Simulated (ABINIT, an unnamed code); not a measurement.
## CdTe (F-43m): one start, several treatments of the self-energy

Aim: compare treatments of exchange, screening and correlation for the gap of CdTe (F-43m).

Program: ABINIT 10.8.3. Level of theory: PBE and many-body steps on it, plane waves. Results are calculated unless marked as measured.

**Experimental background.**

- Gap 1.48 ± 0.02 eV: direct optical gap from Tauc analysis, 1.5 h deposition; UV-vis diffuse reflectance; film (electrodeposited 1.5 h on FTO, Te-rich) (“Electrodeposition of CdTe Thin Films for Solar Energy Water Splitting”, 2020, pmc:7177234).

- Gap 1.592 eV: near-band-edge L1 bound-exciton energy extrapolated to 0 K (Varshni), slightly below the true gap; temperature-dependent photoluminescence; 0 K; bulk crystal (vertical Bridgman single crystal) (“Photoluminescence characteristics of Cd1-xMnxTe single crystals grown by the vertical Bridgman method”, 2012, pmc:3275455).

- Gap 1.32 ± 0.02 eV: direct optical gap from Tauc analysis, 2.5 h deposition; UV-vis diffuse reflectance; film (electrodeposited 2.5 h on FTO, nearly stoichiometric) (“Electrodeposition of CdTe Thin Films for Solar Energy Water Splitting”, 2020, pmc:7177234).

## 1. Set-up

The structure is cubic, space group F-43m (No. 216). Conventional cell: a = 6.480 Å, b = 6.480 Å, c = 6.480 Å, α = 90.00°, β = 90.00°, γ = 90.00°. Nearest to Cd lie 4 Te at 2.81 Å. Nearest to Te lie 4 Cd at 2.81 Å. Farther neighbours and most contacts between anions are not listed.

As a file:

```cif
data_structure
_symmetry_space_group_name_H-M 'P 1'
_symmetry_Int_Tables_number 1
_cell_length_a 4.5821
_cell_length_b 4.5821
_cell_length_c 4.5821
_cell_angle_alpha 60.000
_cell_angle_beta 60.000
_cell_angle_gamma 60.000
_cell_volume 68.02
loop_
_atom_site_label
_atom_site_type_symbol
_atom_site_fract_x
_atom_site_fract_y
_atom_site_fract_z
_atom_site_occupancy
Cd1 Cd 0.00000 0.00000 0.00000 1
Te2 Te 0.25000 0.25000 0.25000 1
```

The cell and positions come from the Crystallography Open Database and are kept as given unless a step says otherwise. Spin-orbit coupling is left out unless a step names it.

## 2. Empty states on the mesh, 4×4×4 mesh, 694 bands

This step: ABINIT 10.8.3; DFT, PBE, plane waves, norm-conserving pseudopotentials.

The sums over transitions need many empty states on a uniform mesh; this step solves for them.

Contents of run.abi:

```
acell 3*1.0 Angstrom
rprim 
  0.000000000000 3.240000000000 3.240000000000
  3.240000000000 0.000000000000 3.240000000000
  3.240000000000 3.240000000000 0.000000000000
ntypat 2
znucl 48 52
natom 2
typat 1 2
xred 
  0.000000000000 0.000000000000 0.000000000000
  0.250000000000 0.250000000000 0.250000000000
pp_dirpath "pseudos"
pseudos "Cd.upf, Te.upf"
ecut 47
ngkpt 4 4 4
nshiftk 1
shiftk 0 0 0
kptopt 1
chksymbreak 0
iscf -2
irdden 1
istwfk *1
nband 694
nbdbuf 62
tolwfr 1e-09
nstep 60
prtvol 0
indata_prefix "in"
outdata_prefix "out"
tmpdata_prefix "tmp"
```

Command:

```sh
$ OMP_NUM_THREADS=1 mpirun -n 8 abinit run.abi > log
```

Numbers of over 12 decimals in the logs are rounded to 6 here.

What it wrote:

```text
.Version 10.8.3 of ABINIT. v10.8.2 released Aug 2026.

 Symmetries : space group F-4 3 m (#216); Bravais cF (face-center cubic)
[... echo of the input left out ...]
== DATASET  1 ==================================================================
-   mpi_nproc: 8, omp_nthreads: 1 (-1 if OMP is not activated)

--- !DatasetInfo
iteration_state: {dtset: 1, }
dimensions: {natom: 2, nkpt: 8, mband: 694, nsppol: 1, nspinor: 1, nspden: 1, mpw: 7120, }
cutoff_energies: {ecut:  47.0, pawecutdg:  -1.0, }
[...]
9.56038    9.56819    9.56846    9.56898    9.57715    9.57767    9.57895    9.58499
   9.58732    9.60717    9.60827    9.61264    9.63958    9.64062    9.64321    9.64627
   9.65913    9.66479    9.66995    9.67269    9.68056    9.68889
 prteigrs : prtvol=0 or 1, do not print more k-points.

== END DATASET(S) ==============================================================
================================================================================

 -outvars: echo values of variables after computation  --------
            nband         694
             nkpt           8
          spgroup         216
 [... the other variables as echoed above ...]

 Calculation completed.
```

The job ended after 15 min (8 MPI ranks of Arm Neoverse N1, shared host; peak memory 1.5 GiB).

This step gave:

- gap: 0.7704 eV
- k of the valence top: 0, 0, 0
- k of the conduction bottom: 0, 0, 0
- least direct gap: 0.7704 eV
- k points computed: 8
- lowest point of the top converged band, above the valence top: 238.0583 eV

On this mesh the gap is 0.770 eV.

The density comes from a self-consistent run that is not shown.

## 3. Screening, 4×4×4 mesh, 271 bands, screening to 212.2 eV

The RPA dielectric matrix is built and inverted for each q.

This step: RPA screening on PBE, plane waves, norm-conserving pseudopotentials.

run.abi, as its differences from that of step 2:

```diff
@@ -20,10 +20,11 @@
 chksymbreak 0
-iscf -2
-irdden 1
 istwfk *1
-nband 694
-nbdbuf 62
-tolwfr 1e-09
-nstep 60
-prtvol 0
+occopt 1
+irdwfk 1
+optdriver 3
+nband 271
+ecuteps 7.8
+inclvkb 2
+awtr 1
+symchi 1
 indata_prefix "in"
```

What it wrote:

```text
.Version 10.8.3 of ABINIT. v10.8.2 released Aug 2026.

 Symmetries : space group F-4 3 m (#216); Bravais cF (face-center cubic)
[... echo of the input left out ...]
== DATASET  1 ==================================================================
-   mpi_nproc: 8, omp_nthreads: 1 (-1 if OMP is not activated)

--- !DatasetInfo
iteration_state: {dtset: 1, }
dimensions: {natom: 2, nkpt: 8, mband: 271, nsppol: 1, nspinor: 1, nspden: 1, mpw: 7120, }
cutoff_energies: {ecut:  47.0, pawecutdg:  -1.0, }
electrons: {nelect:   4.40000000E+01, charge:   0.00000000E+00, occopt:   1.00000000E+00, tsmear:   1.00000000E-02, }

 SCREENING: Calculation of the susceptibility and dielectric matrices

 Based on a program developped by R.W. Godby, V. Olevano, G. Onida, and L. Reining.
 Incorporated in ABINIT by V. Olevano, G.-M. Rignanese, and M. Torrent.
.Using double precision arithmetic ; gwpc =  8

[... cell and pseudopotentials left out ...]
--------------------------------------------------------------------------------

 ==== K-mesh for the wavefunctions ====
 Number of points in the irreducible wedge :     8
[... list of points left out ...]
 Together with 24 symmetry operations and time-reversal symmetry
 yields    64 points in the full Brillouin Zone.

 ==== Q-mesh for the screening function ====
 Number of points in the irreducible wedge :     8
[... list of points left out ...]
 Together with 24 symmetry operations and time-reversal symmetry
 yields    64 points in the full Brillouin Zone.

 setmesh: FFT mesh size selected  =    40x   40x   40
          total number of points  =        64000

 vcoul_init : cutoff-mode = AUXILIARY_FUNCTION
 q-points for optical limit:   1
     1)      0.000010    0.000020    0.000030

- screening: taking advantage of time-reversal symmetry
- Maximum band index for partially occupied states nbvw = 22
- Remaining bands to be divided among processors   nbcw = 249
- Number of bands treated by each node ~31

 Number of electrons calculated from density =   44.0000; Expected =   44.0000
 average of density, n =  0.095850
 r_s =    1.3555
 omega_plasma =   29.8642 [eV]

 calculating chi0 at frequencies [eV] :
  1    0.000000E+00    0.000000E+00
  2    0.000000E+00    2.986422E+01

--------------------------------------------------------------------------------
  q-point number  1        q = ( 0.000000, 0.000000, 0.000000) [r.l.u.]
--------------------------------------------------------------------------------
[... chi0 elements left out ...]
 For q-point:  0.000010 0.000020 0.000030
  dielectric constant =  25.8078
  dielectric constant without local fields =  27.0572

  Average fulfillment of the sum rule on Im[epsilon] for q-point    1 :     75.61  [%]
[... wings left out ...]
  q-point number  2        q = ( 0.250000, 0.000000, 0.000000) [r.l.u.]
--------------------------------------------------------------------------------
[... chi0 elements left out ...]
  Average fulfillment of the sum rule on Im[epsilon] for q-point    2 :     82.59  [%]

 [... 6 further q-points ...]
```

The job ended after 7.4 min (8 MPI ranks; peak memory 4.8 GiB; 59 min of CPU time).

This step gave:

| Item | Value |
| --- | --- |
| ε∞ with local fields, on this mesh, along the program's q direction | 25.81 |
| the same without local fields | 27.06 |
| plasma frequency | 29.86 eV |
| plane waves in the screening matrix | 531 |

Local fields lower ε∞ by 5 %.

## 4. G0W0, Godby-Needs plasmon pole

The self-energy is evaluated for the states that the input lists, and the levels follow from it, in one-shot runs by the linearised quasiparticle equation.

This step: G0W0 on PBE, plane waves, norm-conserving pseudopotentials.

run.abi, as its differences from that of step 3:

```diff
@@ -23,8 +23,15 @@
 irdwfk 1
-optdriver 3
+optdriver 4
 nband 271
+gwcalctyp 0
+ecutsigx 47
+symsigma 1
+nkptgw 1
+kptgw 
+  0.0000000000 0.0000000000 0.0000000000
+bdgw 
+  20 26
 ecuteps 7.8
-inclvkb 2
-awtr 1
-symchi 1
+irdscr 1
+ppmodel 1
 indata_prefix "in"
```

What it wrote:

```text
.Version 10.8.3 of ABINIT. v10.8.2 released Aug 2026.

 Symmetries : space group F-4 3 m (#216); Bravais cF (face-center cubic)
[... echo of the input left out ...]
== DATASET  1 ==================================================================
-   mpi_nproc: 8, omp_nthreads: 1 (-1 if OMP is not activated)

--- !DatasetInfo
iteration_state: {dtset: 1, }
dimensions: {natom: 2, nkpt: 8, mband: 271, nsppol: 1, nspinor: 1, nspden: 1, mpw: 7120, }
cutoff_energies: {ecut:  47.0, pawecutdg:  -1.0, }
electrons: {nelect:   4.40000000E+01, charge:   0.00000000E+00, occopt:   1.00000000E+00, tsmear:   1.00000000E-02, }

 SIGMA: Calculation of the GW corrections

 Based on a program developped by R.W. Godby, V. Olevano, G. Onida, and L. Reining.
 Incorporated in ABINIT by V. Olevano, G.-M. Rignanese, and M. Torrent.
.Using double precision arithmetic ; gwpc =  8

[... cell and pseudopotentials left out ...]
--------------------------------------------------------------------------------

 ==== K-mesh for the wavefunctions ====
 Number of points in the irreducible wedge :     8
[... list of points left out ...]
 Together with 24 symmetry operations and time-reversal symmetry
 yields    64 points in the full Brillouin Zone.

 ==== Q-mesh for screening function ====
 Number of points in the irreducible wedge :     8
[... list of points left out ...]
 Together with 24 symmetry operations and time-reversal symmetry
 yields    64 points in the full Brillouin Zone.

 vcoul_init : cutoff-mode = AUXILIARY_FUNCTION
 q-points for optical limit:   1
     1)      0.000010    0.000020    0.000030
 setmesh: FFT mesh size selected  =    54x   54x   54
          total number of points  =       157464

 Number of electrons calculated from density =   44.0000; Expected =   44.0000
 average of density, n =  0.095850
 r_s =    1.3555
 omega_plasma =   29.8642 [eV]

 === KS Band Gaps ===
  >>>> For spin  1
   Minimum direct gap =   0.7703 [eV], located at k-point      :   0.0000  0.0000  0.0000
   Fundamental gap    =   0.7703 [eV], Top of valence bands at :   0.0000  0.0000  0.0000
                                       Bottom of conduction at :   0.0000  0.0000  0.0000
 SIGMA fundamental parameters:
 PLASMON POLE MODEL  1
 number of plane-waves for SigmaX                 7119
 number of plane-waves for SigmaC and W            531
 number of plane-waves for wavefunctions          7119
 number of bands                                   271
 number of independent spin polarizations            1
 number of spinorial components                      1
 number of k-points in IBZ                           8
 number of q-points in IBZ                           8
 number of symmetry operations                      24
 number of k-points in BZ                           64
 number of q-points in BZ                           64
 number of frequencies for dSigma/dE                 9
 frequency step for dSigma/dE [eV]                0.25
 number of omega for Sigma on real axis              0
 max omega for Sigma on real axis  [eV]           0.00
 zcut for avoiding poles [eV]                     0.10

 EPSILON^-1 parameters (SCR file):
 dimension of the eps^-1 matrix on file            531
 dimension of the eps^-1 matrix used               531
 number of plane-waves for wavefunctions          7119
 number of bands                                   271
 number of q-points in IBZ                           8
 number of frequencies                               2
 number of real frequencies                          1
 number of imag frequencies                          1

 matrix elements of self-energy operator (all in [eV])

 Perturbative Calculation

--- !SelfEnergy_ee
iteration_state: {dtset: 1, }
kpoint     : [   0.000,    0.000,    0.000, ]
spin       : 1
KS_gap     :    0.770
QP_gap     :    1.548
Delta_QP_KS:    0.777
data: !SigmaeeData |
     Band     E0 <VxcDFT>   SigX SigC(E0)      Z dSigC/dE  Sig(E)    E-E0       E
       20   5.394 -14.421 -16.441   1.149   0.798  -0.253 -15.116  -0.695   4.699
       21   5.394 -14.421 -16.441   1.149   0.798  -0.253 -15.116  -0.695   4.699
       22   5.394 -14.421 -16.441   1.149   0.798  -0.253 -15.116  -0.695   4.699
       23   6.164 -11.984  -8.100  -3.782   0.811  -0.234 -11.901   0.082   6.246
       24  10.016 -10.133  -5.910  -4.186   0.803  -0.245 -10.103   0.030  10.046
       25  10.016 -10.133  -5.910  -4.186   0.803  -0.245 -10.103   0.030  10.046
       26  10.016 -10.133  -5.910  -4.186   0.803  -0.245 -10.103   0.030  10.046

== END DATASET(S) ==============================================================
================================================================================

 -outvars: echo values of variables after computation  --------
           etotal      0.0000000000E+00
            nband         271
             nkpt           8
          spgroup         216
 [... the other variables as echoed above ...]

 Calculation completed.
```

Elapsed: 50 s, on 8 MPI ranks; peak memory 4.4 GiB; 6.6 min of CPU time.

Numbers from this step:

```
G0W0 gap on the points computed              : 1.547 eV
starting gap on the mesh                     : 0.7704 eV
k of the valence top                         : 0, 0, 0
k of the conduction bottom                   : 0, 0, 0
Z at the valence top                         : 0.798
Z at the conduction bottom                   : 0.811
least direct G0W0 gap on the computed points : 1.547 eV
```

The gap on the mesh goes from 0.77 eV to 1.55 eV, a correction of +0.78 eV.

## 5. G0W0, Engel-Farid plasmon pole

run.abi, as its differences from that of step 4:

```diff
@@ -35,3 +35,3 @@
 irdscr 1
-ppmodel 1
+ppmodel 4
 indata_prefix "in"
```

What it wrote:

```text
.Version 10.8.3 of ABINIT. v10.8.2 released Aug 2026.

 Symmetries : space group F-4 3 m (#216); Bravais cF (face-center cubic)
[... echo of the input left out ...]
== DATASET  1 ==================================================================
-   mpi_nproc: 8, omp_nthreads: 1 (-1 if OMP is not activated)

--- !DatasetInfo
iteration_state: {dtset: 1, }
dimensions: {natom: 2, nkpt: 8, mband: 271, nsppol: 1, nspinor: 1, nspden: 1, mpw: 7120, }
cutoff_energies: {ecut:  47.0, pawecutdg:  -1.0, }
electrons: {nelect:   4.40000000E+01, charge:   0.00000000E+00, occopt:   1.00000000E+00, tsmear:   1.00000000E-02, }

 SIGMA: Calculation of the GW corrections

 Based on a program developped by R.W. Godby, V. Olevano, G. Onida, and L. Reining.
 Incorporated in ABINIT by V. Olevano, G.-M. Rignanese, and M. Torrent.
.Using double precision arithmetic ; gwpc =  8

[... cell and pseudopotentials left out ...]
--------------------------------------------------------------------------------

 ==== K-mesh for the wavefunctions ====
 Number of points in the irreducible wedge :     8
[... list of points left out ...]
 Together with 24 symmetry operations and time-reversal symmetry
 yields    64 points in the full Brillouin Zone.

 ==== Q-mesh for screening function ====
 Number of points in the irreducible wedge :     8
[... list of points left out ...]
 Together with 24 symmetry operations and time-reversal symmetry
 yields    64 points in the full Brillouin Zone.

 vcoul_init : cutoff-mode = AUXILIARY_FUNCTION
 q-points for optical limit:   1
     1)      0.000010    0.000020    0.000030
 setmesh: FFT mesh size selected  =    54x   54x   54
          total number of points  =       157464

 Number of electrons calculated from density =   44.0000; Expected =   44.0000
[...]
number of q-points in BZ                           64
 number of frequencies for dSigma/dE                 9
 frequency step for dSigma/dE [eV]                0.25
 number of omega for Sigma on real axis              0
 max omega for Sigma on real axis  [eV]           0.00
 zcut for avoiding poles [eV]                     0.10

 EPSILON^-1 parameters (SCR file):
 dimension of the eps^-1 matrix on file            531
 dimension of the eps^-1 matrix used               531
 number of plane-waves for wavefunctions          7119
 number of bands                                   271
 number of q-points in IBZ                           8
 number of frequencies                               2
 number of real frequencies                          1
 number of imag frequencies                          1

 matrix elements of self-energy operator (all in [eV])

 Perturbative Calculation

--- !SelfEnergy_ee
iteration_state: {dtset: 1, }
kpoint     : [   0.000,    0.000,    0.000, ]
spin       : 1
KS_gap     :    0.770
QP_gap     :    1.447
Delta_QP_KS:    0.676
data: !SigmaeeData |
     Band     E0 <VxcDFT>   SigX SigC(E0)      Z dSigC/dE  Sig(E)    E-E0       E
       20   5.394 -14.421 -16.441   0.951   0.798  -0.254 -15.274  -0.853   4.541
       21   5.394 -14.421 -16.441   0.951   0.798  -0.254 -15.274  -0.853   4.541
       22   5.394 -14.421 -16.441   0.951   0.798  -0.254 -15.274  -0.853   4.541
       23   6.164 -11.984  -8.100  -4.101   0.814  -0.228 -12.160  -0.177   5.988
       24  10.016 -10.133  -5.910  -4.304   0.809  -0.237 -10.199  -0.065   9.950
       25  10.016 -10.133  -5.910  -4.304   0.809  -0.237 -10.199  -0.065   9.950
       26  10.016 -10.133  -5.910  -4.304   0.809  -0.237 -10.199  -0.065   9.950

== END DATASET(S) ==============================================================
================================================================================

 -outvars: echo values of variables after computation  --------
           etotal      0.0000000000E+00
            nband         271
             nkpt           8
          spgroup         216
 [... the other variables as echoed above ...]

 Calculation completed.
```

Elapsed: 31 s, on 8 MPI ranks; peak memory 3.8 GiB.

Numbers from this step:

| Item | Value |
| --- | --- |
| G0W0 gap on the points computed | 1.447 eV |
| starting gap on the mesh | 0.7704 eV |
| k of the valence top | 0, 0, 0 |
| k of the conduction bottom | 0, 0, 0 |
| Z at the valence top | 0.798 |
| Z at the conduction bottom | 0.814 |
| least direct G0W0 gap on the computed points | 1.447 eV |

Against G0W0 in ABINIT (4×4×4 mesh, 271 bands, screening to 212.2 eV, Godby-Needs plasmon pole), the gap moves by −0.100 eV.

[end of part 1 of 2]

[Paths, hosts, dates, memory and timing lines, banners, echoed tables and standing remarks are left out of the program output.]

[Logs are printed without paths, hosts, clocks, repeated set-up lines and the standing remarks that a program may print on its own settings, such as how far it seeks lower states.]

[Runs of the session that timed out or met a known fault of the program may be left out.]

[Hosts, paths, dates, database ids (printed as entryN), source tags and the programs' standing remarks are cut or masked in the printed files.]

[G0W0 gaps are taken among the corrected bands and points alone; a level outside them can change the order at an edge.]

[Where the unnamed code stands beside ABINIT at settings called matched, ABINIT's density can come from a denser mesh and the files from another edition; pairs whose starting gaps differed by over 0.03 eV were left out, so agreement reads better than it is.]
